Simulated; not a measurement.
# Effective band structure of WB2 with random displacements of 0.04 Å, part 2 of 2

Aim: the bands of WB2 with random displacements of 0.04 Å unfolded onto the small cell's zone, to see what atomic motion does to them. Spin–orbit coupling is left out of the bands unless a step names it.

DFT, r2SCAN, plane-wave PAW, default files, scalar-relativistic.

So far: Set-up; Effective bands.

## (2) Effective bands (continued)

Valence density in the ab plane at fractional z = 0.001, with atoms of W and B within 0.2 Å of it. It is the smooth field of the valence electrons, not physical close to the nuclei.

Ten even steps from '0' (0.3 e/Å³) to '9' (5.1 e/Å³), each cell a mean:
```
99510000110000028
67410000000000002
12100000000000000
00000000000000000
00000000000000000
00000022100000000
00000148740000001
10000059983000001
11000028897100001
10000003897200000
00000000243100000
00000000000000000
00000000000000000
00000000000000011
31000000000000145
94000000100000279
88300001110000169
```
Columns run along a (6.1 Å), rows up along b (6.1 Å). Atoms in or near the plane, at fractional coordinates: W at (0.50, 0.50), W at (0.00, 0.00), B at (0.42, 0.93), B at (0.92, 0.42), B at (0.08, 0.58), B at (0.58, 0.08).

ELF in the ab plane at fractional z = 0.001, with atoms of W and B within 0.2 Å of it. It is the smooth field of the valence electrons, not physical close to the nuclei.

Ten even steps from '0' (0.02) to '9' (0.79), each cell a mean:
```
47735500698775358
88734620288765325
34323564467654332
43223346666443455
66433223454334567
33553245423345677
20264378862356788
71156376366257679
97466357248346326
79876426778436300
48765422576325520
67643334332223566
66533346664322245
34433467656532233
63245678512552477
77346789710363586
17636647972364384
```
Columns run along a (6.1 Å), rows up along b (6.1 Å). Atoms in or near the plane, at fractional coordinates: W at (0.50, 0.50), W at (0.00, 0.00), B at (0.42, 0.93), B at (0.92, 0.42), B at (0.08, 0.58), B at (0.58, 0.08).

Recipe: projected DOS times atomic cross section and asymmetry factor (linear light, 10° from the polarisation), occupied states only, Fermi edge at 300 K, a Lorentzian width of 0.1 eV growing by 0.03 eV per eV of binding energy, and a resolution of 0.15 eV. Curves are cut 10 eV under the photon energy, above any shell that the free atom's threshold puts out of reach, or at the lower edge of the window: 11.2 eV at 21.2 eV, 19.6 eV at 150 eV, 19.6 eV at 1253.6 eV, 19.6 eV at 1486.7 eV and 19.6 eV at 5414.7 eV. A star in tables and legends marks shells that hold the states left over by the projection (0.5 % of the filled ones), a stand-in for orbitals that the files don't project on. Matrix elements of the solid and inelastic losses aren't modelled, nor non-dipole terms, which matter above 3 keV.

Share of each shell in the spectrum's area (%), by photon energy:

```tsv
shell	21.2 eV	150 eV	1253.6 eV	1486.7 eV	5414.7 eV
B 2s	1.7	45.7	3.8	3.1	1.4
B 2p	33.1	19.1	0.1	0.1	0.0
W 6s	0.0	1.4	1.4	1.5	3.7
W 5d	64.9	33.8	94.3	95.0	94.1
```

Cross sections used, in Mb an electron:

```tsv
shell	21.2 eV	150 eV	1253.6 eV	1486.7 eV	5414.7 eV
B 2s	0.80	0.050	2.3e-4	1.4e-4	2.8e-6
B 2p	1.6	0.0076	4.7e-6	2.4e-6	1.4e-8
W 6s	0.033	0.0060	3.2e-4	2.4e-4	2.6e-5
W 5d	5.5	0.012	0.0020	0.0015	6.4e-5
```

States with weight above 0.08 nearest the zero at Γ of the zone, within the window kept, -9.0 to 2.4 eV (levels that the program groups as degenerate share a row):

```tsv
E (eV)	weight, total
-6.76	0.34
-6.65	0.68
-6.50	0.95
-6.48	0.85
-3.99	0.98
0.27	0.08
0.32	0.94
0.36	0.82
```

States with weight above 0.08 nearest the zero at M of the zone, within the window kept, -9.0 to 2.4 eV (levels that the program groups as degenerate share a row):

```tsv
E (eV)	weight, total
-5.85	0.44
-5.77	0.19
-0.74	0.20
-0.71	0.77
1.36	0.12
1.39	0.26
1.42	0.09
1.49	0.34
1.65	0.38
1.81	0.63
```

States with weight above 0.08 nearest the zero at K of the zone, within the window kept, -9.0 to 2.4 eV (levels that the program groups as degenerate share a row):

```tsv
E (eV)	weight, total
-5.24	0.85
-5.11	0.95
-1.28	0.16
-1.06	0.95
-0.97	0.79
-0.57	0.50
-0.40	0.41
```

States with weight above 0.08 nearest the zero at A of the zone, within the window kept, -9.0 to 2.4 eV (levels that the program groups as degenerate share a row):

```tsv
E (eV)	weight, total
-3.99	0.98
-3.82	0.98
-3.25	0.98
-2.97	0.96
-2.82	0.97
-2.81	0.98
0.89	0.95
```

At the Fermi level the DOS is 8.67 states/eV a cell, and on the broadened curves W 5d holds 62 % of the total there.

## (3) The host crystal

System of this step: B2W. Symmetry: P6/mmm, No. 191, hexagonal system. Conventional cell: a = 3.020 Å, b = 3.020 Å, c = 3.050 Å, α = 90.00°, β = 90.00°, γ = 120.00°. Nearest to W lie 12 B at 2.32 Å. B has 3 B at 1.74 Å and 6 W at 2.32 Å nearest. Farther neighbours are not listed.

The perfect host is the reference for the supercell.

Input file input.yaml:

```yaml
crystal:
  lattice:
    - [3.02, 0.0, 0.0]
    - [-1.51, 2.6153967194, 0.0]
    - [0.0, 0.0, 3.05]
  atoms:
    - { symbol: W, position: [0.0, 0.0, 0.0] }
    - { symbol: B, position: [0.6666666667, 0.3333333333, 0.5] }
    - { symbol: B, position: [0.3333333333, 0.6666666667, 0.5] }
kpoints:
  mp_grid: { grid: [18, 18, 14] }
  band_path:
    path:
      - [0.0, 0.0, 0.0]
      - [0.5, 0.0, 0.0]
      - [0.333333, 0.333333, 0.0]
      - [0.0, 0.0, 0.0]
      - [0.0, 0.0, 0.5]
      - [0.5, 0.0, 0.5]
      - [0.333333, 0.333333, 0.5]
    npoints: 11
scf:
  occupations: { method: fermi_dirac, width: 0.05 }
  n_extra_bands: 12
hamiltonian:
  xc: r2scan
  pseudopotentials: { kind: paw }
output:
  forces: true
  stress: true
  dos:
    projected: true
    de: 0.05
    e_range: [-30, 12]
    nscf_kmesh: { grid: [24, 24, 18] }
  fatbands: true
```

The run is started by

```console
$ dft run input.yaml --threads 2 --pin off --max-ram 6144MiB --backend cpu --events-out ev --progress --plain --runs-dir out
```

Numbers of over 12 decimals in the logs are rounded to 6 here.

The log of the run:

```text
[...]
Crystal: 3 atoms, lattice volume = 24.090 Å³
Basis set: ecut = 500 eV, 635 PW (Γ), exchange–correlation on 96×96×96 points (64 copies of the dense FFT grid, shifted against one another)
Bands: 22, of which v1, the nominal top of the filled ones, is band 10 counted from 1 (9 counted from 0)
Symmetry: 24 space group operations
[...]
k-points: 296 of 4536
[...]
SCF iter   1: F=—  HF=-10710.214977 eV  |F-HF|=—  |Δ(HF+E_count)|=         —  Δρ=8.56e-3  dr2=1.81e-2  dr2_τ=4.00e-1  ethr=1.77e-3  ⟨swp⟩=5.9  Hψ=34250  notcnv=0  defer=214
[...]
SCF iter   6: F=-10710.295339 eV  HF=-10710.295339 eV  |F-HF|=1.91e-8  |Δ(HF+E_count)|=   1.41e-7  Δρ=2.25e-5  dr2=5.20e-8  dr2_τ=4.27e-9  ethr=5.00e-10  ⟨swp⟩=9.2  Hψ=30944  notcnv=0
SCF 1 converged in 6 iterations: F = -10710.295339 eV  dr2 = 5.20e-8
[...]
NSCF: frozen V_eff on 67 k-points
[...]
SCF converged after 6 iterations
Free energy (F): -10710.295339 eV
[...]
Internal energy: -10710.287178 eV  (E = F + TS)
E sigma→0 (E₀):  -10710.291258 eV
Entropy (-TS):   -0.008161 eV (-2.720 meV/atom)
Fermi energy:    22.956736 eV
[...]
--- Stress (GPa, compression-positive) ---
       27.117355      -0.000000      -0.000000
       -0.000000      27.117355      -0.000000
       -0.000000      -0.000000      43.632450
  P = ⅓ Tr σ = 32.6224 GPa (326.224 kbar)
--- Band table (eV; the first three rows and the last of 296) ---
  k-point 0: bands = [... 6 lower, 16.3372, 16.4734, 18.9418, 23.3156, 23.3156, 26.5300, 26.5300, 26.5365, ... 8 higher]
  k-point 1: bands = [... 6 lower, 16.4140, 16.4140, 19.1807, 22.7787, 22.7787, 26.2522, 26.2522, 26.6749, ... 8 higher]
  k-point 2: bands = [... 6 lower, 16.6437, 16.6437, 19.7690, 21.7969, 21.7969, 25.5075, 25.5075, 26.6421, ... 8 higher]
  k-point 295: bands = [... 6 lower, 15.0527, 16.3516, 16.3516, 24.8157, 26.7787, 28.0488, 28.0488, 28.0581, ... 8 higher]
```

Elapsed: 20 s, on 2 threads of Arm Neoverse V1, shared host; peak memory 0.52 GiB.

This step gave:

| Quantity | Value |
| --- | --- |
| free energy | -10710.2953 eV |
| energy at zero smearing | -10710.2913 eV |
| smearing term TS | 0.008161 eV |
| Fermi energy | 22.96 eV |
| symmetry operations | 24 |
| pressure | 32.62 GPa |
| DOS at the Fermi level | 1.056 states/eV/cell |

The electronic bands at the labelled points (eV, zero at the Fermi level; # counts the bands kept):

```tsv
point	#3	#4	#5	#6	#7	#8	#9	#10
Γ	-6.62	-6.49	-4.02	0.36	0.36	3.57	3.57	3.58
0.45 of the way	-6.16	-6.03	-5.62	-0.14	0.12	1.07	2.36	6.20
M	-6.81	-6.74	-5.85	-0.72	1.48	1.56	2.43	5.91
0.55 of the way	-9.09	-6.32	-3.55	-3.31	0.12	1.29	5.08	8.25
K	-11.37	-5.19	-5.19	-1.04	-1.04	-0.52	8.15	8.15
0.45 of the way	-7.64	-6.07	-4.65	-1.64	-0.77	1.64	4.73	6.08
Γ	-6.62	-6.49	-4.02	0.36	0.36	3.57	3.57	3.58
0.45 of the way	-5.85	-5.85	-2.26	-2.26	-2.21	1.31	1.31	3.63
A	-3.94	-3.94	-3.13	-3.13	-2.85	-2.85	0.85	3.49
0.45 of the way	-7.67	-7.09	-5.12	-1.28	0.36	1.38	1.50	7.16
L	-8.63	-8.47	-5.50	2.12	2.21	3.22	5.49	5.69
0.45 of the way	-8.15	-7.87	-5.88	2.16	2.88	3.71	4.82	6.08
H	-7.91	-6.61	-6.61	1.86	3.82	5.09	5.09	5.10
```

Of the projections kept (W s, W d, B s, B p, not projected), the largest for each band there; the rest of the weight can lie on other orbitals:

```tsv
point	#3	#4	#5	#6	#7	#8	#9	#10
Γ	B p 0.50	W d 0.94	B p 0.96	W d 1.00	W d 1.00	W d 0.50	W d 0.50	B p 0.88
M	W d 0.59	W d 0.88	B p 0.97	W d 0.99	W d 0.94	B p 0.94	W d 0.78	not projected 0.92
K	B p 0.68	W d 0.63	W d 0.63	W d 0.73	W d 0.73	W d 0.78	B p 0.61	B p 0.61
Γ	B p 0.50	W d 0.94	B p 0.96	W d 1.00	W d 1.00	W d 0.50	W d 0.50	B p 0.88
A	W d 0.77	W d 0.77	B p 0.99	B p 0.99	W d 0.99	W d 0.99	W d 0.85	B p 0.91
L	B p 0.60	W d 0.61	B p 0.92	W d 1.00	W d 0.95	B s 0.62	W s 0.52	W d 0.60
```

The spectra weight each projected shell by its atomic cross section (Dirac–Hartree–Slater) and angular factor, for unpolarised light with the analyser at 90° from the beam. Broadening, on top of any smearing of the DOS itself: a Gaussian of 0.15 eV and a Lorentzian of 0.05 eV plus 0.08 times the binding energy (full widths), Fermi edge at 20 K. Curves are cut 10 eV under the photon energy, above any shell that the free atom's threshold puts out of reach, or at the lower edge of the window: 11.2 eV at 21.2 eV, 19.4 eV at 60 eV, 19.4 eV at 400 eV, 19.4 eV at 1486.7 eV and 19.4 eV at 8047.8 eV. Dipole terms alone, which is rough above 3 keV; no background, satellites or final-state effects.

Share of each shell in the spectrum's area (%), by photon energy:

```tsv
shell	21.2 eV	60 eV	400 eV	1486.7 eV	8047.8 eV
W 6s	0.0	0.1	1.9	1.3	4.9
W 5d	73.1	71.3	74.9	95.5	92.8
B 2s	1.2	11.2	19.2	2.7	1.1
B 2p	25.5	17.3	3.7	0.1	0.0
```

At this lattice the functional leaves a pressure of 32.6 GPa, which widens the bands against the functional's own equilibrium. At the Fermi level the DOS is 1.06 states/eV a cell, and on the broadened curves W 5d holds 64 % of the total there.

## (4) Summary of results

```json
{"least gap of the main run, on its meshes and path": "under 0.05 eV or none", "weight of the stored levels near the edges (6 eV each way at most) held by levels of under half a state": "28 %, in 10.6 levels a point", "strongest listed peak within 13 eV of the zero, at 1486.7 eV": "6.4 eV binding, mostly W 5d", "strongest listed peak within 13 eV of the zero, at 21.2 eV": "6.4 eV binding, mostly W 5d", "W 5d centre of the filled part": "-5.78 eV (5.0 states an atom)"}
```

In words: In WB2 with random displacements of 0.04 Å, 50 % of the unfolded weight of the stored levels near the edges (6 eV each way at most) lies in levels of weight 0.8 or more, which follow one band of the small cell, and 28 % in levels under 0.5; close or degenerate levels can share a band's weight without a visible splitting, and the cell has no clear gap on its mesh. At 21.2 eV the valence spectrum has its highest listed peaks within 10.8 eV at 0.5 eV (W 5d), 1.3 eV (W 5d), 2.3 eV (W 5d), 6.4 eV (W 5d) and 9.7 eV (mixed, B 2p leading). At 1486.7 eV the valence spectrum has its highest listed peaks within 19.2 eV at 0.5 eV (W 5d), 1.3 eV (W 5d), 2.4 eV (W 5d) and 6.4 eV (W 5d). The shell named is the one with most of the intensity, cross sections included, not always the one with most states there. Spin–orbit coupling is left out, which matters for the heavy atoms here. Point labels of the unfolded spectra are those of the small cell's ideal zone; band tables of other cells use their own zones, and a strained cell shifts the points a little. One cell of 24 atoms and one direction of each star were sampled; over many such cells the split levels would merge into broadened bands.

[Logs are printed without paths, hosts, clocks, repeated set-up lines and the standing remarks that a program may print on its own settings, such as how far it seeks lower states.]

[Hosts, paths, dates, database ids (printed as entryN), source tags and the programs' standing remarks are cut or masked in the printed files.]

[Maps of the electrostatic potential energy from the program leave out the sawtooth potential of an applied field or a dipole correction, so their vacuum need not be flat; work functions include it.]
